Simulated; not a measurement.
**CrPbO4 (Crocoite): band gap by G0W0 on HSE06**

Wanted: the fundamental gap of CrPbO4 (Crocoite) with a many-body correction, and what it costs.

Program: an electronic-structure code. Level of theory: HSE06, then G0W0 on it, plane waves, PAW. Results are calculated unless marked as measured.

**The experiments to reproduce.**

- Gap 2.3 eV: direct optical gap from absorption edge; optical absorption; bulk crystal (20 micrometre platelet cleaved from natural crystal, 0.06 % Fe) (“Tuning the band gap of PbCrO4 through high-pressure: Evidence of wide-to-narrow semiconductor transitions”, 2014, arxiv:1402.2139).

This is a report of a sequence of runs, with most program output left out.

In doubt: masses and optical values from hybrid runs of this build are listed as unsure (step 3), which bears on the screening that GW takes from such a start.

**1. Set-up**

The structure is monoclinic, space group P2_1/c (No. 14). The conventional cell has a = 6.790 Å, b = 7.430 Å, c = 8.718 Å, α = 90.00°, β = 127.10°, γ = 90.00°. Nearest to Cr lie 4 O at 1.63 to 1.66 Å. Nearest to Pb lie 6 O at 2.46 to 2.73 Å. O has 1 Cr at 1.66 Å and 2 Pb at 2.46 to 2.54 Å nearest. O has 1 Cr at 1.64 Å and 1 Pb at 2.47 Å nearest. Nearest to O lie 1 Cr at 1.64 Å and 1 Pb at 2.53 Å. Nearest to O lie 1 Cr at 1.63 Å and 2 Pb at 2.56 to 2.73 Å. Farther neighbours and most contacts between anions are not listed.

Geometry: measured cell, ions relaxed with LDA. The runs that relaxed it are not among those shown. Spin-orbit coupling is left out unless a step names it. The default PAW set here is soft_2. Its files were made with PBE.

**2. The starting point: HSE06**

The screened hybrid is the usual rung above semilocal functionals: a quarter of exact exchange, cut off beyond a few ångström.

This step: DFT, HSE06, plane waves, PAW.

Input file input.yaml:

```yaml
crystal:
  lattice:
    - [6.79, 0.0, 0.0]
    - [0.0, 7.43, 0.0]
    - [-5.2586571924, 0.0, 6.9533725059]
  atoms:
    - { symbol: Cr, position: [0.6827455781, 0.1648256637, 0.7987421291] }
    - { symbol: Cr, position: [0.3172544219, 0.6648256637, 0.7012578709] }
    - { symbol: Cr, position: [0.3172544219, 0.8351743363, 0.2012578709] }
    - { symbol: Cr, position: [0.6827455781, 0.3351743363, 0.2987421291] }
    - { symbol: Pb, position: [0.1871410961, 0.1341125341, 0.7842370291] }
    - { symbol: Pb, position: [0.8128589039, 0.6341125341, 0.7157629709] }
    - { symbol: Pb, position: [0.8128589039, 0.8658874659, 0.2157629709] }
    - { symbol: Pb, position: [0.1871410961, 0.3658874659, 0.2842370291] }
    - { symbol: O, position: [0.6494316439, 0.0945511798, 0.9623487129] }
    - { symbol: O, position: [0.3505683561, 0.5945511798, 0.5376512871] }
    - { symbol: O, position: [0.3505683561, 0.9054488202, 0.0376512871] }
    - { symbol: O, position: [0.6494316439, 0.4054488202, 0.4623487129] }
    - { symbol: O, position: [0.8549356126, 0.3467126587, 0.8754310506] }
    - { symbol: O, position: [0.1450643874, 0.8467126587, 0.6245689494] }
    - { symbol: O, position: [0.1450643874, 0.6532873413, 0.1245689494] }
    - { symbol: O, position: [0.8549356126, 0.1532873413, 0.3754310506] }
    - { symbol: O, position: [0.1828208078, 0.5129152685, 0.7454805302] }
    - { symbol: O, position: [0.8171791922, 1.0129152685, 0.7545194698] }
    - { symbol: O, position: [0.8171791922, 0.4870847315, 0.2545194698] }
    - { symbol: O, position: [0.1828208078, -0.0129152685, 0.2454805302] }
    - { symbol: O, position: [0.4038137271, 0.2105375638, 0.6106746281] }
    - { symbol: O, position: [0.5961862729, 0.7105375638, 0.8893253719] }
    - { symbol: O, position: [0.5961862729, 0.7894624362, 0.3893253719] }
    - { symbol: O, position: [0.4038137271, 0.2894624362, 0.1106746281] }
kpoints:
  mp_grid: { grid: [4, 2, 2] }
  band_path:
    path:
      - [0.0, 0.0, 0.0]
      - [0.0, 0.5, 0.0]
      - [0.0, 0.5, 0.5]
      - [0.0, 0.0, 0.5]
      - [-0.5, 0.0, 0.5]
      - [-0.5, 0.5, 0.5]
      - [-0.5, 0.5, 0.0]
      - [-0.5, 0.0, 0.0]
      - [-0.5, 0.0, 0.25]
    npoints: 1
hamiltonian:
  xc: hse06
scf:
  occupations: { method: fixed }
  n_extra_bands: 12
output:
  eigenvalues: true
```

Started as:

```
$ dft run input.yaml --threads 16 --pin off --max-ram 82944MiB --backend cuda --events-out ev --progress --plain --runs-dir out --devices 1 --max-vram 78GiB
```

Wall time 28 s (1 × NVIDIA GB200 (shared by 2 runs) with 16 threads of Arm Neoverse V2, shared host); peak memory 2.8 GiB; 4.1 min of CPU time.

This step gave:

```yaml
gap: 2.758 eV
valence_top_at: k = (-0.500, 0.000, 0.250)
conduction_bottom_at: Y_2
least_direct_gap: 2.845 eV
exact_exchange_fraction: 0.25
```

The gap is indirect, with the least direct gap 0.09 eV higher.

**3. The quasiparticle correction**

G0W0 replaces the xc potential by the self-energy, built once from these orbitals. Only a window of levels is corrected, while the sums run over the empty bands that the input names. This step takes hard PAW files.

This step: G0W0 on HSE06, plane waves, PAW.

Changes to input.yaml since step 2:

```diff
@@ -32,20 +32,12 @@
   mp_grid: { grid: [4, 2, 2] }
-  band_path:
-    path:
-      - [0.0, 0.0, 0.0]
-      - [0.0, 0.5, 0.0]
-      - [0.0, 0.5, 0.5]
-      - [0.0, 0.0, 0.5]
-      - [-0.5, 0.0, 0.5]
-      - [-0.5, 0.5, 0.5]
-      - [-0.5, 0.5, 0.0]
-      - [-0.5, 0.0, 0.0]
-      - [-0.5, 0.0, 0.25]
-    npoints: 1
 hamiltonian:
   xc: hse06
+  pseudopotentials: { kind: paw, source: dft }
 scf:
   occupations: { method: fixed }
-  n_extra_bands: 12
-output:
-  eigenvalues: true
+gw:
+  n_empty_bands: 1463
+  ecut_chi: 150.0
+  qp_bands: [v4, c4]
+  qp_kpoints: band_edges
+  screening: { model: contour_deformation }
```

Wall time 9.9 min (1 × NVIDIA GB200 (shared by 2 runs) with 16 threads); peak memory 16 GiB.

This step gave:

```yaml
bands_summed: 1583
rpa_eps_infinity_on_this_mesh_eigenvalues: 3.624, 3.837, 4.445
plane_waves_in_the_screening_matrix: 1459
q_points_in_the_mesh: 16
g0w0_gap_on_the_mesh: 3.690 eV
k_of_the_valence_top: -0.5, 0, -0.5
k_of_the_conduction_bottom: -0.5, 0, 0
starting_gap_on_the_mesh: 2.831 eV
z_at_the_valence_top: 0.7798
z_at_the_conduction_bottom: 0.7588
least_direct_g0w0_gap_on_the_computed_points: 3.748 eV
```

The gap on the mesh goes from 2.83 eV to 3.69 eV, a correction of +0.86 eV. Between the two edge states, bare exchange in place of the xc potential would open the gap by 8.06 eV, and correlation takes back 7.20 eV. The start differs from the 2.76 eV found before because this mesh misses an edge (the files differ too).

Limits: finite bands, cutoff and mesh; no spin polarisation; d states lean on the start; no spin-orbit coupling; coarse k mesh. v1 is the top filled band, c1 the lowest empty one. Levels before and after the correction, in eV, zero at the valence-band top of each column:

|  | conduction bottom | valence top |
| --- | --- | --- |
| HSE06 | 2.83 | 0.00 |
| G0W0 | 3.69 | 0.00 |

|  | level | occupation | energy (eV) |
| --- | --- | --- | --- |
| HSE06 | (-0.5 0 0) v3 | 2 | -0.727 |
| HSE06 | (-0.5 0 0) v2 | 2 | -0.445 |
| HSE06 | (-0.5 0 0) v1 | 2 | -0.019 |
| HSE06 | (-0.5 0 0) c1 | 0 | 2.831 |
| HSE06 | (-0.5 0 0) c2 | 0 | 3.355 |
| HSE06 | (-0.5 0 0) c3 | 0 | 3.390 |
| HSE06 | (-0.5 0 -0.5) v3 | 2 | -0.891 |
| HSE06 | (-0.5 0 -0.5) v2-v1 | 2 | 0.000 |
| HSE06 | (-0.5 0 -0.5) c1-c2 | 0 | 3.119 |
| HSE06 | (-0.5 0 -0.5) c3 | 0 | 3.472 |
| G0W0 | (-0.5 0 0) v3 | 2 | -0.704 |
| G0W0 | (-0.5 0 0) v2 | 2 | -0.327 |
| G0W0 | (-0.5 0 0) v1 | 2 | -0.058 |
| G0W0 | (-0.5 0 0) c1 | 0 | 3.690 |
| G0W0 | (-0.5 0 0) c2 | 0 | 4.243 |
| G0W0 | (-0.5 0 0) c3 | 0 | 4.319 |
| G0W0 | (-0.5 0 -0.5) v3 | 2 | -0.738 |
| G0W0 | (-0.5 0 -0.5) v2-v1 | 2 | 0.000 |
| G0W0 | (-0.5 0 -0.5) c1-c2 | 0 | 4.001 |
| G0W0 | (-0.5 0 -0.5) c3 | 0 | 4.371 |

How the two edges are built up, in eV (the quasiparticle level is the starting level plus Σx plus Σc less Vxc):

| run | edge | start | Σx | Σc | Vxc | Z | QP |
| --- | --- | --- | --- | --- | --- | --- | --- |
| G0W0 | valence top | 5.95 | -23.47 | 2.19 | -21.17 | 0.78 | 5.84 |
| G0W0 | conduction bottom | 8.78 | -17.39 | -5.01 | -23.15 | 0.76 | 9.53 |

For a hybrid start, Vxc holds its share of exact exchange.

The mesh misses an edge: the HSE06 gap is 2.83 eV on it and 2.76 eV over the chosen points and its own mesh together. Taking the shift of +0.86 eV as rigid gives 3.62 eV for the zone.

**4. Results**

| Item | Value |
| --- | --- |
| HSE06 gap | 2.76 eV, indirect |
| G0W0 gap on the mesh | 3.69 eV, from k = (-0.500, 0.000, -0.500) to k = (-0.500, 0.000, 0.000) |
| G0W0 gap over the zone (rigid shift) | 3.62 eV |
| GW settings | 4×2×2 mesh, 1463 empty bands, screening to 150 eV, hard PAW files |
| known limits | not at the basis limit; no spin polarisation; d states lean on the start; no spin-orbit coupling; coarse k mesh |

**Reading.** The correction moves the gap on the mesh from 2.83 eV to 3.69 eV (+0.86 eV): the valence edge shifts by −0.11 eV and the conduction edge by +0.75 eV on the run's own scale. Z is 0.78 and 0.76 at the edges, as usual for well-defined quasiparticles. The GW step took 9.9 min, about 21 times the 28 s of the HSE06 step. Bands and cutoff are finite, so the gap is not at the basis limit. The miss can reach some tenths of an eV and take either sign; the mesh is an error of its own. Against experiment, by G0W0@HSE06: the direct gap of 3.75 eV lies +1.45 eV from the measured 2.3 eV (direct, 2014). An exciton line or allowed optical edge lies below the quasiparticle gap by the binding energy; a forbidden edge can push the onset above it. The calculation has static nuclei and no excitons; a measured gap holds zero-point and thermal motion, which mostly lowers it. A miss this large is more than these effects usually give: tightly bound excitons can cover part of it, absorption edges can read low, one-shot GW can overshoot, and the runs shown don't tell these apart. The 4×2×2 mesh is coarse for this cell (its supercell is 15 Å along the shortest edge). The RPA ε∞ on it, from the HSE06 start, is 3.62, 3.84 and 4.44; such meshes misread the long-range screening, most where the gap is narrow. The runs have no spin polarisation. For a closed low-spin shell that is the natural state; where a d or f shell is open it is a constraint, and the gap is then not the crystal's own. With d states at the gap, one-shot GW leans hard on its start. The many-body steps are scalar-relativistic: spin-orbit coupling is not in them.

[Paths, hosts, dates, memory and timing lines, banners, echoed tables and standing remarks are left out of the program output.]

[Logs are printed without paths, hosts, clocks, repeated set-up lines and the standing remarks that a program may print on its own settings, such as how far it seeks lower states.]

[Runs of the session that timed out or met a known fault of the program may be left out.]

[Cells called generated may have been cut or substituted from an entry of the Crystallography Open Database or the Materials Project.]

[Hosts, paths, dates, database ids (printed as entryN), source tags and the programs' standing remarks are cut or masked in the printed files.]
